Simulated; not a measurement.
## CsPbBr3 (Pm-3m): G0W0 under other settings

A base run on CsPbBr3 (Pm-3m), then changed inputs.

Calculated with an electronic-structure code; G0W0 on PBE, plane waves, PAW; PAW set soft_1.

## Step 1: The starting structure

The structure is cubic, space group Pm-3m (No. 221). Conventional cell: a = 5.870 Å, b = 5.870 Å, c = 5.870 Å, α = 90.00°, β = 90.00°, γ = 90.00°. Cs has 12 Br at 4.15 Å nearest. Nearest to Pb lie 6 Br at 2.94 Å. Nearest to Br lie 2 Pb at 2.94 Å and 4 Cs at 4.15 Å. Farther neighbours and most contacts between anions are not listed.

The cell and positions come from the Crystallography Open Database and are kept as given unless a step says otherwise. Spin-orbit coupling is left out unless a step names it.

## Step 2: The base run: 2×2×2 mesh, 459 empty bands, screening to 100 eV, PAW set soft_1 files

Now the one-shot GW correction: screening in the RPA, then the self-energy of the levels asked for. This step takes PAW set soft_1 files.

input.yaml

```yaml
crystal:
  lattice:
    - [5.87, 0.0, 0.0]
    - [0.0, 5.87, 0.0]
    - [0.0, 0.0, 5.87]
  atoms:
    - { symbol: Cs, position: [0.0, 0.0, 0.0] }
    - { symbol: Pb, position: [0.5, 0.5, 0.5] }
    - { symbol: Br, position: [0.0, 0.5, 0.5] }
    - { symbol: Br, position: [0.5, 0.0, 0.5] }
    - { symbol: Br, position: [0.5, 0.5, 0.0] }
kpoints:
  mp_grid: { grid: [2, 2, 2] }
hamiltonian:
  xc: pbe
  pseudopotentials: { kind: paw, paw: { folder: soft_1 } }
scf:
  occupations: { method: fixed }
gw:
  n_empty_bands: 459
  ecut_chi: 100
  qp_bands: [v2, c2]
  qp_kpoints: band_edges
  screening: { model: contour_deformation }
```

Started as:

```
$ dft run input.yaml --threads 2 --pin off --max-ram 92160MiB --backend cuda --events-out ev --progress --plain --runs-dir out --devices 1 --max-vram 13GiB
```

Numbers of over 12 decimals in the logs are rounded to 6 here.

Log:

```text
GPUs: using 1 of 1 available (devices: 1).
Engine: dft, x86_64-unknown-linux-gnu
Pseudopotentials: kind: paw
Pseudopotential: Cs, paw, valence charge 9, recommended cutoff 420 eV (normal), soft_1/Cs.paw
Pseudopotential: Pb, paw, valence charge 14, recommended cutoff 420 eV (normal), soft_1/Pb.paw
Pseudopotential: Br, paw, valence charge 7, recommended cutoff 420 eV (normal), soft_1/Br.paw
Functional definition: PBE
  parameter kappa = 0.804
  parameter beta = 0.066725
  exchange = pbe_x(kappa = kappa, mu = beta*pi^2/3)
  correlation = pbe_c(beta = beta)
device memory: the entry about to start is reckoned to put 1.3 GiB on a device that reports 30.9 GiB free (of which the cap on the GPU budget leaves the run 13.0 GiB)
GPU FFT provider: cuFFT
GPU libraries: cuBLAS 13.8.2, cuFFT 12.4.0, cuSOLVER 12.3.4
Crystal: 5 atoms, lattice volume = 202.262 Å³
Basis set: ecut = 420 eV, 3911 PW (Γ)
Bands: 27, of which v1, the nominal top of the filled ones, is band 22 counted from 1 (21 counted from 0)
Symmetry: 48 space group operations
Space group: Pm-3m (ITA 221), of the structure as read, at distance tolerance 5.9e-5 Å
k-points: 4 of 8
Non-local potential: Cs, projectors of the file, l = 0: 3, l = 1: 2, l = 2: 2, l = 3: 2
Non-local potential: Pb, projectors of the file, l = 0: 2, l = 1: 2, l = 2: 2, l = 3: 1
Non-local potential: Br, projectors of the file, l = 0: 2, l = 1: 2, l = 2: 2
PAW form: soft (Blöchl's): semilocal exchange-correlation on the pseudo side does not see the compensation charge
PAW one-centre angular grid: Cs, 194 points (default); XC on 64 Gauss nodes
PAW one-centre angular grid: Pb, 590 points (default); XC on 64 Gauss nodes
PAW one-centre angular grid: Br, 110 points (default); XC on 64 Gauss nodes
Initial density: superposition of atomic densities (chi_scale 0.1, normalization cell, long waves kept (reshape's long-wave potential 0.00 eV rms))
Initial wavefunctions: pseudopotential atomic-orbital guess
GPU buffer pool allocated for 64000 grid points (all kernels)
GPU transforms: local potential and band sums: pruned to the plane-wave sphere, on 40×40×40
Functional: x = pbe(κ = 0.804, μ = 0.219515), c = pbe(β = 0.066725)
SCF iter   1: F=—  HF=-25936.158172 eV  |F-HF|=—  |Δ(HF+E_count)|=         —  Δρ=1.96e-2  dr2=2.06e0  ethr=3.10e-3  ⟨swp⟩=5.0  Hψ=445  notcnv=0  defer=7
preconditioner: auto → Resta (q_TF=auto, 2.116 Å⁻¹)  ε∞=2.9  [insulator: Δε(μ)=1.422 eV  Ē_g=12.156 eV  n_scr=26 (ndim 8)  ℏωp=16.9 eV  f_vac=0.010  ε∞_Penn≈2.9]
SCF iter   2: F=—  HF=-25935.478865 eV  |F-HF|=—  |Δ(HF+E_count)|=   6.79e-1  Δρ=1.05e-2  dr2=7.47e-1  ethr=3.10e-3  ⟨swp⟩=2.5  Hψ=155  notcnv=0  defer=8
[...]
NSCF: frozen V_eff on 4 k-points
G₀W₀ screening: q 1/4
[... further progress lines ...]
SCF converged after 7 iterations
Free energy (F): -25935.132882 eV
Harris-Foulkes:  -25935.132881 eV  (|F-HF|=9.31e-8)
Internal energy: -25935.132882 eV  (E = F + TS)
E sigma→0 (E₀):  -25935.132882 eV
Fermi energy:    3.888631 eV
--- Per-component energies (eV) ---
  E_band       = -237.689042
  E_kinetic    = 833.501672
  E_local      = -2554.374304  (includes V_loc(G=0)·N_el)
  E_nonlocal   = 482.081697
  E_hartree    = 945.707243
  E_xc         = -979.681113
  E_vxc        = -606.187991  (∫ρ·V_xc dr)
  E_paw        = -22389.622392  (= ΣΔE_a)
  E_vpaw       = -284.120219  (= ΣTr[D̂ρ^β])
  E_aug_tail   = -0.000013  (compensation charges beyond the density's cutoff)
  E_ewald      = -2272.745672
  E_smearing   = -0.000000  (= −TS)
  E_closure    = 0.000000  (closes the sum)
  Σ components = -25935.132882   (vs F -25935.132882, Δ=0.00e0)
--- Band table (eV) ---
  k-point 0: bands = [... 18 lower, 1.7634, 1.8836, 1.8836, 1.8836, 6.9023, 7.9932, 7.9932, 8.7315, ... 1 higher]
  k-point 1: bands = [... 18 lower, 1.6322, 1.7740, 1.7740, 2.4733, 6.3976, 8.3534, 8.9608, 9.0202, ... 1 higher]
  k-point 2: bands = [... 18 lower, 1.5384, 1.6536, 2.2451, 3.1923, 5.9121, 5.9121, 8.7388, 9.0595, ... 1 higher]
  k-point 3: bands = [... 18 lower, 2.2572, 2.2572, 2.2572, 3.8886, 5.3596, 5.3596, 5.3596, 8.3881, ... 1 higher]
--- G₀W₀: contour deformation, 6 samples at zero and on the imaginary axis and 1 off it, 8 q-points, 459 empty bands' worth ---
  eigenvalues of the whole cell's RPA ε∞ on this k-mesh (on a slab, of 1 + 4πα/V) = 11.7893, 11.7893, 11.7893; static W/v taken at q = 0 is 0.084823
  bands read: the sum over 481 bands ends inside a degenerate multiplet in 1 slot, whose members it reads at an even weight; the widest, k=0: bands 481 to 483 (counted from 1) at 1/3 each
  gw.qp_kpoints: band_edges: 4 of 4 stored k-points solved, in 1 pass; an edge of the gap read off the rows below is read off those points alone
    ik  band        ε_KS         Σx   Σc(E_QP)       V_xc       Z   E_QP_lin       E_QP  E_QP is
     0    21      1.8836   -19.2923     2.9569   -15.4139  0.7227     0.9194     0.9622  root
     0    22      1.8836   -19.2923     2.9569   -15.4139  0.7227     0.9194     0.9622  root
     0    23      6.9023    -3.6721    -3.5452    -7.2416  0.7911     6.9266     6.9266  root
     0    24      7.9932    -3.3598    -3.5405    -7.0405  0.7898     8.1341     8.1335  root
     1    21      1.7740   -18.9929     3.0003   -15.0433  0.7213     0.7778     0.8247  root
     1    22      2.4733   -20.0215     2.3270   -16.9449  0.7342     1.6997     1.7238  root
     1    23      6.3976    -9.0286    -3.8403   -13.2691  0.7541     6.8034     6.7977  root
     1    24      8.3534    -4.6175    -3.6480    -8.4539  0.7826     8.5429     8.5418  root
[...]
3    21      2.2572   -19.6128     2.9277   -15.7572  0.7257     1.2868     1.3293  root
     3    22      3.8886   -19.9113     1.5900   -17.7277  0.7495     3.2824     3.2950  root
     3    23      5.3596    -7.7412    -3.6614   -11.6948  0.7665     5.6545     5.6518  root
     3    24      5.3596    -7.7412    -3.6614   -11.6948  0.7665     5.6545     5.6518  root
```

The job ended after 6.4 s (1 × NVIDIA H100 80GB HBM3 (shared by 6 runs) with 2 threads of AMD EPYC 7R13 (Zen 3), shared host; peak memory 1.4 GiB).

The column dr2 measures how far the density is from self-consistency, as an energy; F and HF (Harris–Foulkes) agree once it is small.

This step gave:

| Property | Result |
| --- | --- |
| bands summed | 481 |
| RPA ε∞ on this mesh (eigenvalues) | 11.79, 11.79, 11.79 |
| plane waves in the screening matrix | 461 |
| q-points in the mesh | 8 |
| G0W0 gap on the mesh | 2.357 eV |
| k of the valence top | -0.5, -0.5, -0.5 |
| k of the conduction bottom | -0.5, -0.5, -0.5 |
| starting gap on the mesh | 1.471 eV |
| Z at the valence top | 0.7495 |
| Z at the conduction bottom | 0.7665 |
| least direct G0W0 gap on the computed points | 2.357 eV |

The gap on the mesh goes from 1.47 eV to 2.36 eV, a correction of +0.89 eV. Between the two edge states, bare exchange in place of the xc potential would open the gap by 6.14 eV, and correlation takes back 5.25 eV.

## Step 3: Variant: potentials

Other atomic data (norm-conserving) test the pseudisation: the cutoff goes from 420 to 850 eV, with the same valence electrons.

This step: G0W0 on PBE, plane waves, norm-conserving pseudopotentials.

Edit input.yaml of step 2 so:

```diff
@@ -15,3 +15,3 @@
   xc: pbe
-  pseudopotentials: { kind: paw, paw: { folder: soft_1 } }
+  pseudopotentials: { kind: nc }
 scf:
```

Log:

```text
GPUs: using 1 of 1 available (devices: 1).
[...]
GPU FFT provider: cuFFT
GPU libraries: cuBLAS 13.8.2, cuFFT 12.4.0, cuSOLVER 12.3.4
Crystal: 5 atoms, lattice volume = 202.262 Å³
Basis set: ecut = 850 eV, 11363 PW (Γ)
Bands: 27, of which v1, the nominal top of the filled ones, is band 22 counted from 1 (21 counted from 0)
[... 1 set-up line as in the run before ...]
[...]
k-points: 4 of 8
[...]
GPU buffer pool allocated for 216000 grid points (all kernels)
[...]
SCF iter   1: F=—  HF=-4143.095168 eV  |F-HF|=—  |Δ(HF+E_count)|=         —  Δρ=1.90e-2  dr2=2.22e0  ethr=3.10e-3  ⟨swp⟩=5.0  Hψ=474  notcnv=0  defer=8
[...]
SCF iter   7: F=-4141.955571 eV  HF=-4141.955571 eV  |F-HF|=3.28e-8  |Δ(HF+E_count)|=   6.91e-7  Δρ=4.01e-6  dr2=2.74e-8  ethr=2.27e-10  ⟨swp⟩=12.5  Hψ=581  notcnv=0
SCF 1 converged in 7 iterations: F = -4141.955571 eV  dr2 = 2.74e-8
[...]
0    21      1.9195   -19.2417     2.9422   -15.4102  0.7222     0.9909     1.0302  root
     0    22      1.9195   -19.2417     2.9422   -15.4102  0.7222     0.9909     1.0302  root
     0    23      6.9375    -3.6535    -3.5479    -7.2267  0.7910     6.9629     6.9629  root
     0    24      8.0319    -3.2485    -3.5399    -6.9317  0.7896     8.1758     8.1752  root
     1    21      1.8100   -18.9422     2.9858   -15.0380  0.7209     0.8485     0.8917  root
     1    22      2.5064   -19.9717     2.3172   -16.9396  0.7338     1.7699     1.7915  root
     1    23      6.4183    -9.0034    -3.8338   -13.2613  0.7539     6.8488     6.8423  root
     1    24      8.3897    -4.5646    -3.6505    -8.4082  0.7823     8.5840     8.5828  root
[...]
3    21      2.2936   -19.5618     2.9118   -15.7556  0.7252     1.3606     1.3993  root
     3    22      3.9192   -19.8530     1.5823   -17.7201  0.7491     3.3579     3.3687  root
     3    23      5.3835    -7.7091    -3.6548   -11.6752  0.7663     5.6979     5.6948  root
     3    24      5.3835    -7.7091    -3.6548   -11.6752  0.7663     5.6979     5.6948  root
[key lines of the parts left out:]
SCF converged after 7 iterations
Free energy (F): -4141.955571 eV
Fermi energy:    3.919230 eV
```

It took 11 s on 1 × NVIDIA H100 80GB HBM3 (shared by 6 runs) with 2 threads; peak memory 1.8 GiB; 15 s of CPU time.

The G0W0 gap on the mesh is 2.326 eV.

Against the base:

```
setting            base          variant
  files  PAW set soft_1  norm-conserving
```

```
                                    quantity  variant   base
                    starting gap on the mesh    1.464  1.471
                        G0W0 gap on the mesh    2.326  2.357
least direct G0W0 gap on the computed points    2.326  2.357
                        Z at the valence top    0.749  0.750
                  Z at the conduction bottom    0.766  0.766
```

## Step 4: Variant: potentials

This step: G0W0 on PBE, plane waves, PAW.

Edit input.yaml of step 3 so:

```diff
@@ -15,3 +15,3 @@
   xc: pbe
-  pseudopotentials: { kind: nc }
+  pseudopotentials: { kind: paw, source: dft }
 scf:
```

Log:

```text
GPUs: using 1 of 1 available (devices: 1).
[...]
GPU FFT provider: cuFFT
GPU libraries: cuBLAS 13.8.2, cuFFT 12.4.0, cuSOLVER 12.3.4
Crystal: 5 atoms, lattice volume = 202.262 Å³
Basis set: ecut = 680 eV, 8217 PW (Γ)
Bands: 50, of which v1, the nominal top of the filled ones, is band 41 counted from 1 (40 counted from 0)
[... 1 set-up line as in the run before ...]
[...]
k-points: 4 of 8
[...]
GPU buffer pool allocated for 125000 grid points (all kernels)
[...]
SCF iter   1: F=—  HF=-39407.852894 eV  |F-HF|=—  |Δ(HF+E_count)|=         —  Δρ=3.55e-2  dr2=4.41e0  ethr=3.10e-3  ⟨swp⟩=10.5  Hψ=866  notcnv=0  defer=25
[...]
SCF iter   8: F=-39405.819098 eV  HF=-39405.819098 eV  |F-HF|=3.55e-8  |Δ(HF+E_count)|=   2.48e-6  Δρ=4.21e-6  dr2=6.45e-8  ethr=1.22e-10  ⟨swp⟩=28.0  Hψ=1817  notcnv=0
SCF 1 converged in 8 iterations: F = -39405.819098 eV  dr2 = 6.45e-8
[...]
0    40      3.2156   -19.2966     2.9488   -15.4158  0.7232     2.2394     2.2836  root
     0    41      3.2156   -19.2966     2.9488   -15.4158  0.7232     2.2394     2.2836  root
     0    42      8.2354    -3.6596    -3.5500    -7.2345  0.7913     8.2603     8.2602  root
     0    43      9.3253    -3.3527    -3.5408    -7.0353  0.7900     9.4677     9.4671  root
     1    40      3.1061   -18.9974     2.9924   -15.0453  0.7218     2.0982     2.1464  root
     1    41      3.8060   -20.0119     2.3286   -16.9382  0.7346     3.0372     3.0610  root
     1    42      7.7326    -9.0304    -3.8595   -13.2743  0.7544     8.1223     8.1171  root
     1    43      9.6859    -4.6073    -3.6521    -8.4472  0.7828     9.8747     9.8736  root
[...]
3    40      3.5895   -19.6170     2.9185   -15.7599  0.7262     2.6073     2.6511  root
     3    41      5.2243   -19.8841     1.5926   -17.7102  0.7499     4.6309     4.6429  root
     3    42      6.6942    -7.7414    -3.6785   -11.6996  0.7667     6.9764     6.9739  root
     3    43      6.6942    -7.7414    -3.6785   -11.6996  0.7667     6.9764     6.9739  root
[key lines of the parts left out:]
SCF converged after 8 iterations
Free energy (F): -39405.819098 eV
Fermi energy:    5.224328 eV
```

Elapsed: 13 s, on 1 × NVIDIA H100 80GB HBM3 (shared by 6 runs) with 2 threads; peak memory 1.8 GiB; 17 s of CPU time.

The G0W0 gap on the mesh is 2.331 eV.

Against the base:

```
setting            base   variant
  files  PAW set soft_1  hard PAW
```

```
                                    quantity  variant   base
                    starting gap on the mesh    1.470  1.471
                        G0W0 gap on the mesh    2.331  2.357
least direct G0W0 gap on the computed points    2.331  2.357
                        Z at the valence top    0.750  0.750
                  Z at the conduction bottom    0.767  0.766
```

## Step 5: Variant: frequency model

A plasmon pole stands in for the full frequency dependence of the screening; this run shows what that costs in accuracy.

This step: G0W0 on PBE, plane waves, PAW; PAW set soft_1.

Edit input.yaml of step 4 so:

```diff
@@ -15,3 +15,3 @@
   xc: pbe
-  pseudopotentials: { kind: paw, source: dft }
+  pseudopotentials: { kind: paw, paw: { folder: soft_1 } }
 scf:
@@ -23,2 +23,2 @@
   qp_kpoints: band_edges
-  screening: { model: contour_deformation }
+  screening: { model: godby_needs }
```

Log:

```text
GPUs: using 1 of 1 available (devices: 1).
[...]
GPU FFT provider: cuFFT
GPU libraries: cuBLAS 13.8.2, cuFFT 12.4.0, cuSOLVER 12.3.4
Crystal: 5 atoms, lattice volume = 202.262 Å³
Basis set: ecut = 420 eV, 3911 PW (Γ)
Bands: 27, of which v1, the nominal top of the filled ones, is band 22 counted from 1 (21 counted from 0)
[... 1 set-up line as in the run before ...]
[...]
k-points: 4 of 8
[...]
GPU buffer pool allocated for 64000 grid points (all kernels)
[...]
SCF iter   1: F=—  HF=-25936.158172 eV  |F-HF|=—  |Δ(HF+E_count)|=         —  Δρ=1.96e-2  dr2=2.06e0  ethr=3.10e-3  ⟨swp⟩=5.0  Hψ=445  notcnv=0  defer=7
[...]
SCF iter   7: F=-25935.132882 eV  HF=-25935.132881 eV  |F-HF|=9.31e-8  |Δ(HF+E_count)|=   3.54e-6  Δρ=5.70e-6  dr2=9.68e-8  ethr=2.27e-10  ⟨swp⟩=11.0  Hψ=585  notcnv=0
SCF 1 converged in 7 iterations: F = -25935.132882 eV  dr2 = 9.68e-8
[...]
0    21      1.8836   -19.2923     2.9339   -15.4139  0.7667     0.9274     0.9392  root
     0    22      1.8836   -19.2923     2.9339   -15.4139  0.7667     0.9274     0.9392  root
     0    23      6.9023    -3.6721    -3.5346    -7.2416  0.8246     6.9372     6.9372  root
     0    24      7.9932    -3.3598    -3.5253    -7.0405  0.8246     8.1489     8.1486  root
     1    21      1.7740   -18.9929     2.9667   -15.0433  0.7650     0.7804     0.7912  root
     1    22      2.4733   -20.0215     2.3559   -16.9449  0.7709     1.7471     1.7526  root
     1    23      6.3976    -9.0286    -3.7741   -13.2691  0.7927     6.8662     6.8639  root
     1    24      8.3534    -4.6175    -3.6199    -8.4539  0.8182     8.5702     8.5698  root
[...]
3    21      2.2572   -19.6128     2.9167   -15.7572  0.7657     1.3087     1.3183  root
     3    22      3.8886   -19.9113     1.6591   -17.7277  0.7812     3.3617     3.3641  root
     3    23      5.3596    -7.7412    -3.6176   -11.6948  0.8000     5.6966     5.6956  root
     3    24      5.3596    -7.7412    -3.6176   -11.6948  0.8000     5.6966     5.6956  root
[key lines of the parts left out:]
SCF converged after 7 iterations
Free energy (F): -25935.132882 eV
Fermi energy:    3.888631 eV
```

The job ended after 15 s (1 × NVIDIA H100 80GB HBM3 (shared by 6 runs) with 2 threads; peak memory 1.4 GiB; 16 s of CPU time).

The G0W0 gap on the mesh is 2.331 eV.

Against the base:

```
        setting                 base       variant
frequency model  contour deformation  plasmon pole
```

```
                                    quantity  variant   base
                    starting gap on the mesh    1.471  1.471
                        G0W0 gap on the mesh    2.331  2.357
least direct G0W0 gap on the computed points    2.331  2.357
                        Z at the valence top    0.781  0.750
                  Z at the conduction bottom    0.800  0.766
```

## Step 6: Summary of results

| Quantity | Value |
| --- | --- |
| base | 2.36 eV, 6.4 s |
| potentials | 2.33 eV, 11 s |
| potentials | 2.33 eV, 13 s |
| frequency model | 2.33 eV, 15 s |

In words: Potentials: the gap moves by −0.03 eV (the plane-wave cutoff goes from 420 to 850 eV). Potentials: the gap moves by −0.03 eV and the time by a factor of 2.0 (the plane-wave cutoff goes from 420 to 680 eV). Frequency model: the gap moves by −0.03 eV and the time by a factor of 2.4. All runs here use a coarse mesh and modest cutoffs; they test settings and are not final values. The 2×2×2 mesh is coarse for this cell (its supercell is 12 Å along the shortest edge). The RPA ε∞ on it, from the PBE start, is 11.79; such meshes misread the long-range screening, most where the gap is narrow. Where an edge is built on 6p states of lead, bismuth or thallium, scalar-relativistic gaps usually stand too wide, by a few tenths to over one eV. This is the ideal cubic cell; many perovskites, halides above all, are cubic only on average, and local tilts or off-centring can widen the gap. The many-body steps are scalar-relativistic: spin-orbit coupling is not in them.

[Paths, hosts, dates, memory and timing lines, banners, echoed tables and standing remarks are left out of the program output.]

[Logs are printed without paths, hosts, clocks, repeated set-up lines and the standing remarks that a program may print on its own settings, such as how far it seeks lower states.]

[Runs of the session that timed out or met a known fault of the program may be left out.]

[Cells called generated may have been cut or substituted from an entry of the Crystallography Open Database or the Materials Project.]

[Hosts, paths, dates, database ids (printed as entryN), source tags and the programs' standing remarks are cut or masked in the printed files.]
